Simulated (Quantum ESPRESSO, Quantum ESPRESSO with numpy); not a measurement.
## BaTiO3: Seebeck coefficient, 300 K against p-type doping, fitted and tested on a withheld row

System: BaTiO3, 1 Ba, 1 Ti and 3 O in the cell, space group Pm-3m. Cell as run: a = 3.978, b = 3.978, c = 3.978 Å, angles 90.0, 90.0, 90.0°, 5 atoms. From the study “Band extrema and thermoelectric coefficients of BaTiO3”.

Method: DFT PBEsol, scalar-relativistic, plane waves, GBRV ultrasoft pseudopotentials (Quantum ESPRESSO 7.5). Settings shared by all rows: cutoff 45 Ry. The valence top is 3-fold degenerate, so holes have several branches whose masses depend on direction. Spin–orbit coupling, left out here, would split a branch off, which lowers the hole density of states and the p-type Seebeck coefficient. Semilocal functionals usually give gaps that are too small, and light masses that are too light along with them. Spin–orbit coupling is left out, which can shift and split bands of the heavier elements.

Mean of the diagonal.

Results; the value marked ? is withheld:

```csv
p-type doping (cm⁻³),"Seebeck coefficient, 300 K (μV/K)"
1.000e17,933.0
1.000e18,734.6
3.000e18,?
1.000e19,536.4
3.000e19,442.3
1.000e20,340.5
3.000e20,251.1
1.000e21,161.5
```

**Question.** Fit the rows given and predict the Seebeck coefficient, 300 K at p-type doping = 3.000e18 cm⁻³.

**Law.** For a non-degenerate semiconductor the Seebeck coefficient moves by (k/e) ln 10 = 198 μV/K for each decade of carriers, a straight line in log10 n. Only rows with |S| over 200 μV/K (a picked bound, near the onset of degeneracy) and past any maximum of |S| are used. In symbols, S = c0 + c1 log10 n, with Seebeck coefficient, 300 K in μV/K.

**Fit.** Least squares on 6 rows: the means are 18.9923 for log10 n and 539.65 for the value; the sums about the means are Sxx = 8.40871 and Sxy = -1653.42. So c1 = Sxy/Sxx = -196.632 and c0 = 539.65 − c1 × 18.9923 = 4274.16.

```csv
p-type doping (cm⁻³),log10 n,computed,fit,computed − fit
1.000e17,17,933.0,931.42,1.58
1.000e18,18,734.6,734.78,-0.18
1.000e19,19,536.4,538.15,-1.75
3.000e19,19.477,442.3,444.36,-2.06
1.000e20,20,340.5,341.52,-1.02
3.000e20,20.477,251.1,247.73,3.37
```

The slope is -197 μV/K a decade, 99 % of the non-degenerate 198.

**Prediction.** At p-type doping = 3.000e18 cm⁻³, log10 n = 18.477, so the law predicts 640.99 μV/K. The computed value is 640.0 μV/K, 0.99 below the prediction (0.2 % of it). The row lies between fitted rows, so this is an interpolation. The miss is smaller than the rms residual of the fit, 1.93.

Measured cost of this study's runs, whether or not they are used above (Quantum ESPRESSO's pw.x, PBEsol, BaTiO3, 5 atoms, cutoff 45 Ry), all on 8 MPI ranks of Arm Neoverse V2, shared host:

| run | k-mesh | dense mesh | runs | wall time |
| --- | --- | --- | --- | --- |
| SCF | 4×4×4 | – | 1 | 4.5 s |
| cell relaxation | 6×6×6 | – | 1 | 25 s |
| SCF | 6×6×6 | – | 1 | 7.4 s |
| states at fixed density | 12×12×12 | 12×12×12 | 1 | 8 s |
| bands at fixed density | – | – | 2 | 5.5 to 16 s each |

Each time is that of one step. Some steps read the files of earlier runs, which need not all be listed here.

[Launcher and loader lines and one remark on files are left out of these logs.]

[Logs are printed without paths, hosts, clocks, repeated set-up lines and the standing remarks that a program may print on its own settings, such as how far it seeks lower states.]

[Hosts, paths, dates, database ids (printed as entryN), source tags and the programs' standing remarks are cut or masked in the printed files.]
